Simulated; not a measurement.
# FeGe2: which magnetic order is lowest

Wanted: the moments of FeGe2 and the energy of each order that was tried.

Calculated with an electronic-structure code; PBE; plane-wave spin-polarised DFT, collinear, default PAW files, self-consistent single point.

Experimental background.

“Frustration-induced diffusive scattering anomaly and dimension change in rm FeGe2” (2021, arxiv:2108.06882) quotes from earlier work for FeGe2, tetragonal Al2Cu type (bulk crystal): moment (ordered moment per Fe atom, in the basal plane) 1.2 μB [literature value quoted in the introduction; measurement temperature not given, exact …].

Report form: the programs' logs are mostly left out.

In doubt: warnings of the run leave room for a lower electronic state (step 3), so energies may not be the lowest and differences between runs may mislead; couplings from runs with rigid moments are approximate, which bears on exchange couplings and what follows from them.

## (1) The structure

It takes space group I4/mcm (No. 140, tetragonal). Conventional cell: a = 5.919 Å, b = 5.919 Å, c = 4.903 Å, α = 90.00°, β = 90.00°, γ = 90.00°. Nearest to Fe lie 2 Fe at 2.45 Å and 8 Ge at 2.55 Å. Nearest to Ge lie 4 Fe at 2.55 Å and 1 Ge at 2.59 Å. Farther neighbours are not listed.

## (2) Start 1: ferro ++

A self-consistent run from these starting moments shows which magnetic state they lead to.

All moments start parallel, the simplest order.

input.yaml reads:

```yaml
crystal:
  lattice:
    - [-2.9595565636, 2.9595565636, 2.45140301]
    - [2.9595565636, -2.9595565636, 2.45140301]
    - [2.9595565636, 2.9595565636, -2.45140301]
  atoms:
    - { symbol: Fe, position: [0.75, 0.75, 0.0], spin: 2.8 }
    - { symbol: Fe, position: [0.25, 0.25, 0.0], spin: 2.8 }
    - { symbol: Ge, position: [0.15489261, 0.65489261, 0.80978522] }
    - { symbol: Ge, position: [0.34510739, 0.15489261, 0.5] }
    - { symbol: Ge, position: [0.65489261, 0.84510739, 0.5] }
    - { symbol: Ge, position: [0.84510739, 0.34510739, 0.19021478] }
magnetization:
  spin_polarized: true
kpoints:
  mp_grid: { grid: [10, 10, 10] }
hamiltonian:
  xc: pbe
scf:
  occupations: { method: fermi_dirac, width: 0.1 }
  lower_state_search: "off"
checkpoint:
  write: ground.run
  compress: false
  write_wavefunctions: false
  write_every: 100000
output:
  write_density: true
  write_potential: true
  elf: true
  volumetric_format: npy
```

Started as:

```
> dft run input.yaml --threads 4 --pin off --max-ram 8192MiB --backend cpu --events-out ev --progress --plain --runs-dir out
```

Run time: 29 s. Hardware: 4 threads of Arm Neoverse V1, shared host; peak memory 0.91 GiB.

Site moment by atom:

```
atom  site moment (μB)
 Fe1              1.34
 Fe2              1.34
 Ge3             -0.04
 Ge4             -0.04
 Ge5             -0.04
 Ge6             -0.04
```

The run ends ferromagnetic, with moments up to 1.34 μB.

Spin density in the ab plane of the conventional cell at fractional z = 0.000, with atoms of Ge within 0.2 Å of it.

Values in units of 1e-2 e/Å³, 16 rows by 16 columns, each cell a mean:
```
-0.4 -0.6 -1.3 -1.7 -1.2 -0.4 -0.2 -0.5 -0.6 -0.4 -0.4 -0.6 -0.9 -0.9 -0.6 -0.4
-0.6 -0.8 -1.5 -1.8 -0.8 -0.4 -0.3 -0.2 -0.4 -0.3 -0.2 -0.3 -0.7 -1.0 -1.1 -0.8
-1.0 -0.9 -1.2 -1.3 -0.5 -0.5 -0.4 -0.4 -0.5 -0.3 -0.2 -0.3 -0.7 -1.3 -1.7 -1.5
-1.1 -0.7 -0.7 -0.7 -0.6 -0.5 -0.7 -1.2 -0.9 -0.5 -0.4 -0.5 -0.7 -1.0 -1.4 -1.6
-0.7 -0.4 -0.3 -0.3 -0.7 -1.3 -1.8 -1.7 -1.1 -0.8 -0.9 -1.0 -0.5 -0.3 -0.4 -0.8
-0.4 -0.3 -0.2 -0.3 -0.7 -1.2 -1.5 -1.3 -0.9 -0.9 -1.4 -1.5 -0.6 -0.5 -0.4 -0.3
-0.5 -0.4 -0.3 -0.4 -0.7 -0.9 -0.8 -0.6 -0.4 -0.7 -1.4 -1.8 -1.0 -0.3 -0.2 -0.3
-0.6 -0.5 -0.4 -0.7 -1.1 -1.0 -0.6 -0.4 -0.5 -0.5 -1.1 -1.5 -1.2 -0.5 -0.4 -0.6
-0.6 -0.3 -0.3 -0.8 -1.6 -1.5 -0.8 -0.4 -0.4 -0.5 -0.8 -0.9 -0.7 -0.4 -0.4 -0.5
-0.4 -0.2 -0.4 -0.4 -1.4 -1.7 -1.1 -0.6 -0.7 -1.0 -1.1 -0.8 -0.4 -0.2 -0.2 -0.4
-0.5 -0.3 -0.5 -0.3 -1.0 -1.3 -1.0 -0.9 -1.3 -1.7 -1.6 -1.0 -0.4 -0.2 -0.2 -0.4
-1.2 -1.0 -0.6 -0.5 -0.7 -0.7 -0.7 -0.9 -1.4 -1.6 -1.2 -0.8 -0.5 -0.4 -0.4 -0.7
-1.5 -1.8 -1.5 -1.0 -0.5 -0.3 -0.3 -0.6 -0.9 -0.5 -0.3 -0.4 -0.8 -1.0 -0.8 -0.9
-1.1 -1.4 -1.4 -0.9 -0.4 -0.2 -0.2 -0.4 -0.4 -0.2 -0.6 -0.3 -1.2 -1.6 -1.1 -0.8
-0.5 -0.7 -0.9 -0.8 -0.5 -0.3 -0.3 -0.4 -0.4 -0.2 -0.2 -0.5 -1.6 -1.7 -1.0 -0.5
-0.5 -0.4 -0.9 -1.1 -0.9 -0.5 -0.4 -0.6 -0.6 -0.4 -0.4 -0.9 -1.4 -1.3 -0.7 -0.4
```
Columns run along a (5.9 Å), rows up along b (5.9 Å), edges of the conventional cell, whose origin can differ from the input's. Atoms in or near the plane, at fractional coordinates: Ge at (0.65, 0.15), Ge at (0.15, 0.35), Ge at (0.85, 0.65), Ge at (0.35, 0.85).

Valence density in the ab plane of the conventional cell at fractional z = 0.000, with atoms of Ge within 0.2 Å of it. It is the smooth field of the valence electrons, not physical close to the nuclei.

Values in e/Å³, 16 rows by 16 columns, each cell a mean:
```
 0  0  0  0  1  2  2  1  0  0  0  0  0  0  0  0
 0  0  0  1  5 21 12  2  0  0  0  0  0  0  0  0
 0  0  0  1  8 36 21  2  0  0  0  0  0  0  0  0
 0  0  0  0  2  8  5  1  0  0  0  0  1  2  1  1
 0  0  0  0  0  1  1  0  0  0  0  1  4 19 11  1
 0  0  0  0  0  0  0  0  0  0  0  1  8 37 21  2
 0  0  0  0  0  0  0  0  0  0  0  1  2  9  5  1
 0  0  0  0  0  0  0  0  0  0  0  0  1  1  1  0
 0  1  2  1  1  0  0  0  0  0  0  0  0  0  0  0
 1  5 21 11  1  0  0  0  0  0  0  0  0  0  0  0
 1  9 37 19  2  0  0  0  0  0  0  0  0  0  0  0
 1  2  8  4  1  0  0  0  0  1  2  1  0  0  0  0
 0  1  1  1  0  0  0  0  1  5 20 11  1  0  0  0
 0  0  0  0  0  0  0  0  1  9 38 20  2  0  0  0
 0  0  0  0  0  0  0  0  1  3  9  5  1  0  0  0
 0  0  0  0  0  0  0  0  0  1  1  1  0  0  0  0
```
Columns run along a (5.9 Å), rows up along b (5.9 Å), edges of the conventional cell, whose origin can differ from the input's. Atoms in or near the plane, at fractional coordinates: Ge at (0.65, 0.15), Ge at (0.15, 0.35), Ge at (0.85, 0.65), Ge at (0.35, 0.85).

ELF in the ab plane of the conventional cell at fractional z = 0.000, with atoms of Ge within 0.2 Å of it. It is the smooth field of the valence electrons, not physical close to the nuclei.

Values, 16 rows by 16 columns, each cell a mean:
```
0.30 0.35 0.47 0.48 0.36 0.27 0.33 0.49 0.63 0.53 0.38 0.33 0.37 0.38 0.34 0.31
0.34 0.38 0.49 0.43 0.19 0.05 0.10 0.33 0.46 0.37 0.20 0.19 0.29 0.40 0.44 0.40
0.41 0.37 0.43 0.37 0.13 0.02 0.05 0.27 0.38 0.25 0.14 0.19 0.32 0.42 0.49 0.50
0.42 0.30 0.31 0.33 0.24 0.13 0.19 0.36 0.39 0.26 0.22 0.28 0.30 0.28 0.34 0.43
0.38 0.24 0.17 0.24 0.33 0.37 0.43 0.48 0.43 0.34 0.37 0.35 0.17 0.05 0.10 0.31
0.41 0.29 0.14 0.17 0.31 0.44 0.49 0.47 0.38 0.39 0.47 0.39 0.13 0.02 0.05 0.28
0.54 0.46 0.29 0.24 0.30 0.37 0.38 0.35 0.32 0.37 0.49 0.46 0.27 0.13 0.19 0.39
0.67 0.54 0.41 0.38 0.42 0.41 0.34 0.30 0.29 0.33 0.43 0.48 0.40 0.36 0.41 0.56
0.57 0.39 0.28 0.31 0.43 0.50 0.40 0.31 0.30 0.33 0.36 0.38 0.34 0.35 0.46 0.61
0.41 0.19 0.06 0.10 0.34 0.49 0.44 0.34 0.37 0.43 0.43 0.35 0.22 0.18 0.28 0.46
0.36 0.13 0.02 0.05 0.28 0.42 0.41 0.38 0.47 0.50 0.46 0.37 0.25 0.14 0.18 0.35
0.40 0.27 0.13 0.17 0.31 0.32 0.29 0.37 0.45 0.39 0.29 0.30 0.31 0.25 0.22 0.34
0.48 0.46 0.39 0.34 0.28 0.19 0.19 0.33 0.37 0.19 0.05 0.09 0.30 0.37 0.35 0.38
0.43 0.49 0.47 0.37 0.22 0.14 0.20 0.38 0.37 0.13 0.02 0.05 0.29 0.46 0.43 0.36
0.33 0.37 0.39 0.34 0.26 0.25 0.37 0.54 0.47 0.28 0.13 0.18 0.39 0.50 0.43 0.33
0.30 0.32 0.38 0.43 0.39 0.38 0.46 0.63 0.64 0.47 0.37 0.37 0.45 0.47 0.37 0.30
```
Columns run along a (5.9 Å), rows up along b (5.9 Å), edges of the conventional cell, whose origin can differ from the input's. Atoms in or near the plane, at fractional coordinates: Ge at (0.65, 0.15), Ge at (0.15, 0.35), Ge at (0.85, 0.65), Ge at (0.35, 0.85).

## (3) Start 2: antiferro +−

Now an order with opposed moments, at the same cutoff and smearing.

Changes to input.yaml since step 2:

```diff
@@ -7,3 +7,3 @@
     - { symbol: Fe, position: [0.75, 0.75, 0.0], spin: 2.8 }
-    - { symbol: Fe, position: [0.25, 0.25, 0.0], spin: 2.8 }
+    - { symbol: Fe, position: [0.25, 0.25, 0.0], spin: -2.8 }
     - { symbol: Ge, position: [0.15489261, 0.65489261, 0.80978522] }
@@ -26,6 +26 @@
   write_every: 100000
-output:
-  write_density: true
-  write_potential: true
-  elf: true
-  volumetric_format: npy
```

It took 58 s on 4 threads; peak memory 0.91 GiB.

Site moment by atom:

```
atom  site moment (μB)
 Fe1             0.933
 Fe2            -0.933
 Ge3             0.000
 Ge4             0.000
 Ge5             0.000
 Ge6             0.000
```

The run ends antiferromagnetic, with moments up to 0.933 μB, 46.8 meV an atom above the first run in free energy.

## (4) Start 3: antiferro q=(1/2,1/2,1/2) +−+−

Wavevectors q are in fractions of the reciprocal vectors of the first cell as typed.

The cell is doubled to 12 atoms to hold this order.

input.yaml, the sections that differ from step 3:

```yaml
crystal:
  lattice:
    - [-5.9191131272, 5.9191131272, 4.90280602]
    - [0.0, 0.0, 4.90280602]
    - [0.0, 5.9191131272, 0.0]
  atoms:
    - { symbol: Fe, position: [0.0, 0.75, 0.0], spin: 2.8 }
    - { symbol: Fe, position: [0.5, 0.75, 0.0], spin: -2.8 }
    - { symbol: Fe, position: [0.0, 0.25, 0.0], spin: 2.8 }
    - { symbol: Fe, position: [0.5, 0.25, 0.0], spin: -2.8 }
    - { symbol: Ge, position: [0.34510739, 0.65489261, 0.80978522] }
    - { symbol: Ge, position: [0.84510739, 0.65489261, 0.80978522] }
    - { symbol: Ge, position: [0.84510739, 0.15489261, 0.5] }
    - { symbol: Ge, position: [0.34510739, 0.15489261, 0.5] }
    - { symbol: Ge, position: [0.65489261, 0.84510739, 0.5] }
    - { symbol: Ge, position: [0.15489261, 0.84510739, 0.5] }
    - { symbol: Ge, position: [0.15489261, 0.34510739, 0.19021478] }
    - { symbol: Ge, position: [0.65489261, 0.34510739, 0.19021478] }
kpoints:
  mp_grid: { grid: [5, 10, 10] }
# magnetization, hamiltonian, scf, checkpoint: as in step 3
```

Elapsed: 33 s, on 4 threads; peak memory 1.7 GiB.

Site moment by atom:

```
atom  site moment (μB)
 Fe1              1.49
 Fe2             -1.49
 Fe3              1.49
 Fe4             -1.49
 Ge5              0.00
 Ge6              0.00
 Ge7              0.00
 Ge8              0.00
 Ge9              0.00
Ge10              0.00
Ge11              0.00
Ge12              0.00
```

The run ends antiferromagnetic, with moments up to 1.49 μB, 6.13 meV an atom below the first run in free energy.

## (5) Order 4, typed as antiferro q=(0,0,1/2) +−−+

The density is converged from the given moments; the state reached depends on that start.

This order needs a doubled cell of 12 atoms.

This run holds the same structure in another cell (a 9.701 → 4.850 Å, b 4.903 → 4.850 Å, c 5.919 → 9.701 Å, α 90.0 → 104.8°, β 52.4 → 104.8°, γ 59.6 → 119.3°).

input.yaml reads:

```yaml
crystal:
  lattice:
    - [-2.9595565636, 2.9595565636, 2.45140301]
    - [2.9595565636, -2.9595565636, 2.45140301]
    - [5.9191131272, 5.9191131272, -4.90280602]
  atoms:
    - { symbol: Fe, position: [0.75, 0.75, 0.0], spin: 2.8 }
    - { symbol: Fe, position: [0.75, 0.75, 0.5], spin: -2.8 }
    - { symbol: Fe, position: [0.25, 0.25, 0.0], spin: -2.8 }
    - { symbol: Fe, position: [0.25, 0.25, 0.5], spin: 2.8 }
    - { symbol: Ge, position: [0.15489261, 0.65489261, 0.40489261] }
    - { symbol: Ge, position: [0.15489261, 0.65489261, 0.90489261] }
    - { symbol: Ge, position: [0.34510739, 0.15489261, 0.25] }
    - { symbol: Ge, position: [0.34510739, 0.15489261, 0.75] }
    - { symbol: Ge, position: [0.65489261, 0.84510739, 0.25] }
    - { symbol: Ge, position: [0.65489261, 0.84510739, 0.75] }
    - { symbol: Ge, position: [0.84510739, 0.34510739, 0.09510739] }
    - { symbol: Ge, position: [0.84510739, 0.34510739, 0.59510739] }
magnetization:
  spin_polarized: true
kpoints:
  mp_grid: { grid: [10, 10, 5] }
hamiltonian:
  xc: pbe
scf:
  occupations: { method: fermi_dirac, width: 0.1 }
  lower_state_search: "off"
checkpoint:
  write: ground.run
  compress: false
  write_wavefunctions: false
  write_every: 100000
```

Run time: 72 s. Hardware: 4 threads; peak memory 2.2 GiB.

The run ends non-magnetic by the rule used here (no moment over 0.15 μB; the largest is 0.000), 49.4 meV an atom above the first run in free energy.

## (6) Order 5, typed as antiferro q=(0,1/2,0) +−+−

This order needs a doubled cell of 12 atoms.

This run holds the same structure in another cell (b 4.850 → 9.701 Å, c 9.701 → 4.850 Å).

input.yaml reads:

```yaml
crystal:
  lattice:
    - [-2.9595565636, 2.9595565636, 2.45140301]
    - [5.9191131272, -5.9191131272, 4.90280602]
    - [2.9595565636, 2.9595565636, -2.45140301]
  atoms:
    - { symbol: Fe, position: [0.75, 0.375, 0.0], spin: 2.8 }
    - { symbol: Fe, position: [0.75, 0.875, 0.0], spin: -2.8 }
    - { symbol: Fe, position: [0.25, 0.125, 0.0], spin: 2.8 }
    - { symbol: Fe, position: [0.25, 0.625, 0.0], spin: -2.8 }
    - { symbol: Ge, position: [0.15489261, 0.327446305, 0.80978522] }
    - { symbol: Ge, position: [0.15489261, 0.827446305, 0.80978522] }
    - { symbol: Ge, position: [0.34510739, 0.077446305, 0.5] }
    - { symbol: Ge, position: [0.34510739, 0.577446305, 0.5] }
    - { symbol: Ge, position: [0.65489261, 0.422553695, 0.5] }
    - { symbol: Ge, position: [0.65489261, 0.922553695, 0.5] }
    - { symbol: Ge, position: [0.84510739, 0.172553695, 0.19021478] }
    - { symbol: Ge, position: [0.84510739, 0.672553695, 0.19021478] }
magnetization:
  spin_polarized: true
kpoints:
  mp_grid: { grid: [10, 5, 10] }
hamiltonian:
  xc: pbe
scf:
  occupations: { method: fermi_dirac, width: 0.1 }
  lower_state_search: "off"
checkpoint:
  write: ground.run
  compress: false
  write_wavefunctions: false
  write_every: 100000
```

Elapsed: 2.4 min, on 4 threads; peak memory 4.7 GiB; 9.4 min of CPU time.

The run ends antiferromagnetic, with moments up to 1.25 μB, 27.1 meV an atom above the first run in free energy.

## (7) Order 6, typed as antiferro q=(0,0,1/2) +−+−

The cell is doubled to 12 atoms to hold this order.

input.yaml reads:

```yaml
crystal:
  lattice:
    - [-2.9595565636, 2.9595565636, 2.45140301]
    - [2.9595565636, -2.9595565636, 2.45140301]
    - [5.9191131272, 5.9191131272, -4.90280602]
  atoms:
    - { symbol: Fe, position: [0.75, 0.75, 0.0], spin: 2.8 }
    - { symbol: Fe, position: [0.75, 0.75, 0.5], spin: -2.8 }
    - { symbol: Fe, position: [0.25, 0.25, 0.0], spin: 2.8 }
    - { symbol: Fe, position: [0.25, 0.25, 0.5], spin: -2.8 }
    - { symbol: Ge, position: [0.15489261, 0.65489261, 0.40489261] }
    - { symbol: Ge, position: [0.15489261, 0.65489261, 0.90489261] }
    - { symbol: Ge, position: [0.34510739, 0.15489261, 0.25] }
    - { symbol: Ge, position: [0.34510739, 0.15489261, 0.75] }
    - { symbol: Ge, position: [0.65489261, 0.84510739, 0.25] }
    - { symbol: Ge, position: [0.65489261, 0.84510739, 0.75] }
    - { symbol: Ge, position: [0.84510739, 0.34510739, 0.09510739] }
    - { symbol: Ge, position: [0.84510739, 0.34510739, 0.59510739] }
magnetization:
  spin_polarized: true
kpoints:
  mp_grid: { grid: [10, 10, 5] }
hamiltonian:
  xc: pbe
scf:
  occupations: { method: fermi_dirac, width: 0.1 }
  lower_state_search: "off"
checkpoint:
  write: ground.run
  compress: false
  write_wavefunctions: false
  write_every: 100000
```

It took 41 s on 4 threads; peak memory 2.2 GiB.

The run ends antiferromagnetic, with moments up to 1.42 μB, 6.09 meV an atom below the first run in free energy.

## (8) The states side by side

Lowest of the starts tried; no proof of the ground state; «order kept» is no where a typed moment turned over or fell under 0.15 μB. Ranking, by row:

```
                   typed order        final state  order kept  energy over the lowest (meV an atom)  energy (meV a magnetic atom)  largest moment (μB)  net moment (μB a cell)  atoms
antiferro q=(1/2,1/2,1/2) +-+-  antiferromagnetic         yes                                     0                             0                1.492                       0     12
    antiferro q=(0,0,1/2) +-+-  antiferromagnetic         yes                                 0.042                         0.127                1.422                       0     12
                      ferro ++      ferromagnetic         yes                                 6.128                         18.38                1.341                   2.426      6
    antiferro q=(0,1/2,0) +-+-  antiferromagnetic         yes                                 33.25                         99.75                1.245                       0     12
                  antiferro +-  antiferromagnetic         yes                                 52.94                         158.8                0.933                       0      6
    antiferro q=(0,0,1/2) +--+       non-magnetic          no                                  55.5                         166.5                    0                       0     12
```

## (9) Check by the couplings

Couplings from a run on the lowest state (rigid moments), the nearest shells, then any above a tenth of the largest J:

```
 pair  distance (Å)  mean J (meV)  range within the shell (meV)
Fe–Fe          2.45          44.5                             0
Fe–Fe          4.19         -6.17                             0
Fe–Fe          4.85          2.58                             0
Fe–Fe          4.90          1.14                             0
Fe–Fe          5.92         0.228                             0
Fe–Fe          6.41         0.387                             0
Fe–Fe          6.45        -0.284                             0
Fe–Fe          7.35          1.23                             0
```

With E = −Σ J e·e over ordered pairs, summed pair by pair out to 9.67 Å, the orders cost (meV a magnetic atom):

```
                   typed order  self-consistent  from the couplings
antiferro q=(1/2,1/2,1/2) +-+-              0.0                 0.0
    antiferro q=(0,0,1/2) +-+-              0.1                 3.7
                      ferro ++             18.4                19.2
    antiferro q=(0,1/2,0) +-+-             99.7               106.8
                  antiferro +-            158.8               152.8
```

## (10) Summary of results

```
lowest state found                : antiferromagnetic (typed antiferro q=(1/2,1/2,1/2) +−+−)
largest site moment in that state : 1.49 μB
net moment a cell in that state   : 0 μB
next state                        : antiferromagnetic, 0.127 meV a magnetic atom higher
```

In words: Of the runs that finished, the antiferromagnetic state from the start «antiferro q=(1/2,1/2,1/2) +−+−» lies lowest, with moments up to 1.49 μB, 0.13 meV a magnetic atom below the next, another antiferromagnetic state. The two lowest states lie so close that the mesh, the functional or spin–orbit coupling could swap them. 1 of 6 starts lost or turned typed moments, so their energies belong to the state reached, not the one typed. A coupling run on the lowest state with moments reads a negative rotation (-7.7 meV a cell at q = (0.00, 0.00, 0.33) of its cell, a point of a coarse mesh), so another order, collinear or not, may lie lower; for orders in the ranking the self-consistent energies outweigh this reading. The couplings rank the orders as the self-consistent runs do; the largest miss is 7.10 meV, on an order at 99.7 meV. These are free energies at a smearing of 0.1 eV; extrapolated to zero width the step to the next state is 0.918 meV a magnetic atom.

Caveats: Only free energies at a smearing of 0.1 eV are compared; with states at the Fermi level the differences shift at zero width. Only 6 distinct end states were reached, which is no proof of the ground state: further patterns and wavevectors are not in the ranking. Computed site moments are spin alone, inside a sphere; measured ones hold the orbital part as well. The cell is a computed entry of a database, at its computed volume; whether it is the phase that this substance takes at low temperature was not checked, so the results belong to this structure alone. The program's own search for lower states was off in the run that this rests on.

Calculation against experiment:

| quantity | measured | PBE |
| --- | --- | --- |
| moment (Fe) (μB) | 1.2 | 1.49 (+24.3 %) |

Measured values from arxiv:2108.06882 (2021).

**Verdict.** The moment is off by +24.3 %. No cell relaxation is part of this session.

[Logs and program files are shortened in this print: banners, set-up blocks, solver, clock and traceback lines can be left out without a mark of their own.]

[Logs are printed without paths, hosts, clocks, repeated set-up lines and the standing remarks that a program may print on its own settings, such as how far it seeks lower states.]

[Hosts, paths, dates, database ids (printed as entryN), source tags and the programs' standing remarks are cut or masked in the printed files.]

[Where a cell is said to come from a database of computed structures, the database is the Materials Project.]
